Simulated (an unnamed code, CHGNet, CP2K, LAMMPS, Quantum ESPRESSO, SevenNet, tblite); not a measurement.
**Bulk modulus of a relaxed frame of aqueous Cs+ and SO4 2-, 1.9 mol of salt per kg of water from 330 K (94 atoms) across programs**

Aim: pressure against volume for a relaxed frame of aqueous Cs+ and SO4 2-, 1.9 mol of salt per kg of water from 330 K (94 atoms), with plane waves as the reference.

Results are calculated, not measured.

## Step 1: The cell

The cell holds 94 atoms (33 O, 1 S, 58 H and 2 Cs), with edges of 9.89, 9.89 and 9.89 Å. Recipe: 29 H2O, 2 Cs+, 1 SO4 2- placed at random, at 1.52 g/cm³; overlaps pushed apart, then 10 ps at 420 K with Joung-Cheatham ions (J. Phys. Chem. B 112, 9020 (2008)); MMFF94 bonds, angles, torsions, charges and radii (Halgren, J. Comput. Chem. 17, 490 (1996)) in harmonic and 12-6 forms; SPC/E water (Berendsen, Grigera and Straatsma, J. Phys. Chem. 91, 6269 (1987)). Snapshot after 20 ps at 330 K and fixed volume. Then the atoms were relaxed with SevenNet 0 in the fixed cell.

Bonds by pair of elements; cutoffs follow the first minimum of g(r), held within bounds set by covalent radii, and pairs that aren't listed don't count as bonded:

| pair A-B | cutoff (Å) | bonds | mean length (Å) | spread (Å) | shortest (Å) | B about A | A about B |
| --- | --- | --- | --- | --- | --- | --- | --- |
| H-O | 1.21 | 58 | 0.995 | 0.011 | 0.974 | 1 | 1.76 |
| O-Cs | 3.63 | 14 | 3.27 | 0.198 | 2.98 | 0.424 | 7 |
| O-S | 1.93 | 4 | 1.50 | 0.014 | 1.49 | 0.121 | 4 |

The cutoff for O-Cs falls short of the minimum of g(r), so counts run low and odd coordinations can be artefacts.

## Step 2: The reference input

Quantum ESPRESSO 7.5: Kohn-Sham DFT, PBE+D3(BJ), SSSP efficiency 1.3.0 pseudopotentials, plane waves. Its input, pw.in, for the unchanged cell:

```
&control
  calculation = 'scf'
  pseudo_dir = './pseudo'
  outdir = './tmp'
  disk_io = 'none'
  tprnfor = .true.
  tstress = .true.
/
&system
  ibrav = 0
  nat = 94
  ntyp = 4
  ecutwfc = 60
  ecutrho = 480
  nosym = .true.
  occupations = 'smearing'
  smearing = 'fd'
  degauss = 0.003675
  vdw_corr = 'dft-d3'
  dftd3_version = 4
  dftd3_threebody = .false.
/
&electrons
  conv_thr = 4.7e-07
  electron_maxstep = 100
  mixing_beta = 0.4
  mixing_mode = 'plain'
  diagonalization = 'david'
/
ATOMIC_SPECIES
O 15.999 O.upf
S 32.060 S.upf
H 1.008 H.upf
Cs 132.905 Cs.upf
CELL_PARAMETERS angstrom
9.89209 0.00000 0.00000
0.00000 9.89209 0.00000
0.00000 0.00000 9.89209
ATOMIC_POSITIONS crystal
O 0.79109 0.84779 0.10839
S 0.67501 0.78906 0.03089
O 0.55586 0.88005 0.03932
O 0.71473 0.76933 0.88743
[... 88 atom lines left out ...]
Cs 0.28312 0.30696 0.32552
Cs 0.65731 0.20456 0.93100
K_POINTS gamma
```

```console
$ OMP_NUM_THREADS=1 mpirun -np 2 pw.x -in pw.in > output.txt
```

Wall time 2.3 min (2 MPI ranks of Arm Neoverse V1, shared host); peak memory 2.4 GiB.

It converged with an r.m.s. force component of 0.058 eV/Å and a pressure of -0.21 GPa.

## Step 3: Programs and settings

Every level solves the same cells as single points. CPU time is summed over a level's finished runs, on a host shared with the other runs, so it is rough; the force column is the median over cells of the r.m.s. difference of force components from the reference.

| level | basis or training data | k-points | runs finished | CPU time | peak memory (GiB) | force difference (meV/Å) |
| --- | --- | --- | --- | --- | --- | --- |
| QE, PBE+D3(BJ) | plane waves, SSSP efficiency, 60/480 Ry | Γ | 5 of 5 | 24 min | 2.5 | reference |
| CP2K double zeta, PBE+D3(BJ) | DZVP-MOLOPT-SR, GTH-PBE potentials, 600 Ry | Γ | 5 of 5 | - | - | 65 |
| CP2K double zeta, BLYP+D3(BJ) | DZVP-MOLOPT-SR, GTH-BLYP potentials, 600 Ry | Γ | 5 of 5 | - | - | 131 |
| QE, PBE | plane waves, SSSP efficiency, 60/480 Ry | Γ | 5 of 5 | 24 min | 2.5 | 4.5 |
| tblite GFN1-xTB | tight binding with its own dispersion term | Γ | 5 of 5 | - | - | 373 |
| CHGNet r2SCAN | trained on r2SCAN plane-wave data | - | 5 of 5 | - | - | 227 |
| SevenNet 0 | trained on PBE(+U) plane-wave data | - | 5 of 5 | - | - | 57 |

The reference's own r.m.s. force component runs from 56 to 62 meV/Å over these cells. SevenNet 0 relaxed the atoms, so in the cells that it relaxed its own forces are small, and its entry isn't an independent test there.

## Step 4: Pressure against volume

The cell is scaled evenly, and at each volume SevenNet 0 relaxes the atoms again before the single points. The unchanged volume is 10.298 Å³ an atom. Pressures in GPa:

| level | -6 % | -3 % | 0 | +3 % | +6 % |
| --- | --- | --- | --- | --- | --- |
| QE, PBE+D3(BJ) | 0.52 | 0.32 | -0.21 | -0.65 | -0.81 |
| CP2K double zeta, PBE+D3(BJ) | 0.98 | 0.76 | 0.20 | -0.26 | -0.45 |
| CP2K double zeta, BLYP+D3(BJ) | 1.25 | 1.03 | 0.46 | -0.01 | -0.21 |
| QE, PBE | 1.36 | 1.11 | 0.53 | 0.06 | -0.14 |
| tblite GFN1-xTB | -3.26 | -3.21 | -3.46 | -3.66 | -3.64 |
| CHGNet r2SCAN | -1.44 | -1.53 | -1.87 | -2.13 | -2.21 |
| SevenNet 0 | 1.26 | 1.02 | 0.48 | 0.02 | -0.18 |

Energy less that of the unchanged cell at the same level, in meV an atom:

| level | -6 % | -3 % | +3 % | +6 % |
| --- | --- | --- | --- | --- |
| QE, PBE+D3(BJ) | 1.87 | 1.08 | 0.02 | 0.36 |
| CP2K double zeta, PBE+D3(BJ) | 1.62 | 0.85 | 0.09 | 0.67 |
| CP2K double zeta, BLYP+D3(BJ) | 1.46 | 1.36 | -0.39 | 0.46 |
| QE, PBE | 4.82 | 2.56 | -1.37 | -2.30 |
| tblite GFN1-xTB | -4.96 | -1.38 | 2.05 | 5.36 |
| CHGNet r2SCAN | -0.34 | -0.15 | 0.85 | 1.94 |
| SevenNet 0 | 3.04 | 1.43 | -0.51 | -0.63 |

## Step 5: Moduli

From the three volumes nearest the unchanged one: B from the slope of pressure against ln V and from the curvature of the energy, the pressure that the slope of the energy implies, and the volume change at which the printed pressure crosses zero (a dash if it doesn't within the range).

| level | B from pressures (GPa) | B from energies (GPa) | printed pressure (GPa) | pressure from energies (GPa) | zero pressure at (%) |
| --- | --- | --- | --- | --- | --- |
| QE, PBE+D3(BJ) | 16.1 | 19.1 | -0.21 | 0.28 | -1.2 |
| CP2K double zeta, PBE+D3(BJ) | 16.9 | 16.2 | 0.20 | 0.20 | +1.3 |
| CP2K double zeta, BLYP+D3(BJ) | 17.4 | 16.8 | 0.46 | 0.46 | +2.9 |
| QE, PBE | 17.6 | 20.5 | 0.53 | 1.02 | +3.8 |
| tblite GFN1-xTB | 7.7 | 11.6 | -3.46 | -0.89 | - |
| CHGNet r2SCAN | 10.0 | 12.0 | -1.87 | -0.26 | - |
| SevenNet 0 | 16.6 | 15.8 | 0.48 | 0.50 | +3.3 |

As a check by hand on the reference: from -3 to +3 % the pressure falls by 0.97 GPa while ln V grows by 0.0600, a ratio of 16.1 GPa.

Gap between the highest filled and the lowest empty level on the runs' k-points, in eV:

| level | -6 % | -3 % | 0 | +3 % | +6 % |
| --- | --- | --- | --- | --- | --- |
| QE, PBE+D3(BJ) | 4.79 | 4.82 | 4.80 | 4.78 | 4.75 |
| CP2K double zeta, PBE+D3(BJ) | 5.16 | 5.22 | 5.20 | 5.13 | 5.08 |
| CP2K double zeta, BLYP+D3(BJ) | 5.21 | 5.27 | 5.26 | 5.13 | 5.08 |
| QE, PBE | 4.79 | 4.82 | 4.80 | 4.78 | 4.75 |

## Step 6: Outcome

The plane-wave reference (PBE+D3(BJ)) gives a bulk modulus of 16.1 GPa from its pressures, at a volume where its pressure is -0.21 GPa; that pressure crosses zero at -1.2 %. Other programs at PBE+D3(BJ): CP2K double zeta, PBE+D3(BJ) 16.9 GPa (+5 %); its pressure lies +0.41 GPa from the reference's. Other functionals: CP2K double zeta, BLYP+D3(BJ) 17.4 GPa (+8 %) and QE, PBE 17.6 GPa (+9 %); their pressures lie +0.67 to +0.74 GPa from the reference's.

Learned potentials: CHGNet r2SCAN 10.0 GPa (-38 %) and SevenNet 0 16.6 GPa (+3 %); their pressures lie -1.66 to +0.69 GPa from the reference's. Tight binding: tblite GFN1-xTB 7.7 GPa (-52 %); its pressure lies -3.25 GPa from the reference's. The moduli are read at one volume but at unlike pressures, and a cell under tension is as a rule softer than one under compression. Moduli from the energies run from 12 to 21 GPa and part from those from pressures by as much as +52 % (tblite GFN1-xTB); they rest on small differences of energy, and for levels other than SevenNet 0 they hold the work of leftover forces. The learned potentials carry no dispersion term, which the reference has. Printed pressure and the slope of the energy part noticeably for tblite GFN1-xTB and CHGNet r2SCAN; the atoms move along a path that isn't these levels' own, so their forces do work along it, and an error in the stress can't be told from that. The reference's gap changes unevenly as the cell grows, from 4.79 eV at -6 % to 4.75 eV at +6 %.

**Limits.** The atoms follow SevenNet 0, not each level's own minimum, so these moduli only approach relaxed ones and hang on that choice. The frame was relaxed to a minimum, so it is a frozen liquid at zero temperature, and its modulus isn't the liquid's compressibility. Three points at finite strain give rough moduli, at the given volume rather than at zero pressure. Pressures at a fixed plane-wave cutoff or in a small atom-centred basis hold some basis error. The concentration wasn't checked against solubility and may exceed it. The reference samples only Γ, in a cell whose shortest periodic width is 10 Å. Spin–orbit coupling is left out, which matters for the levels of the heavy elements. The reference isn't exact: its cutoffs and mesh weren't converged further here. Where levels are smeared, the DFT runs use Fermi–Dirac occupations at 580 K (0.05 eV), and energies are free energies.

[Logs are printed without paths, hosts, clocks, repeated set-up lines and the standing remarks that a program may print on its own settings, such as how far it seeks lower states.]

[Hosts, paths, dates, database ids (printed as entryN), source tags and the programs' standing remarks are cut or masked in the printed files.]

[The MMFF94 radii named for the starting cell were scaled by 0.96; in molecules described by MMFF94, hydrogen bound to N, O or S took a small fixed 12-6 site in their place.]
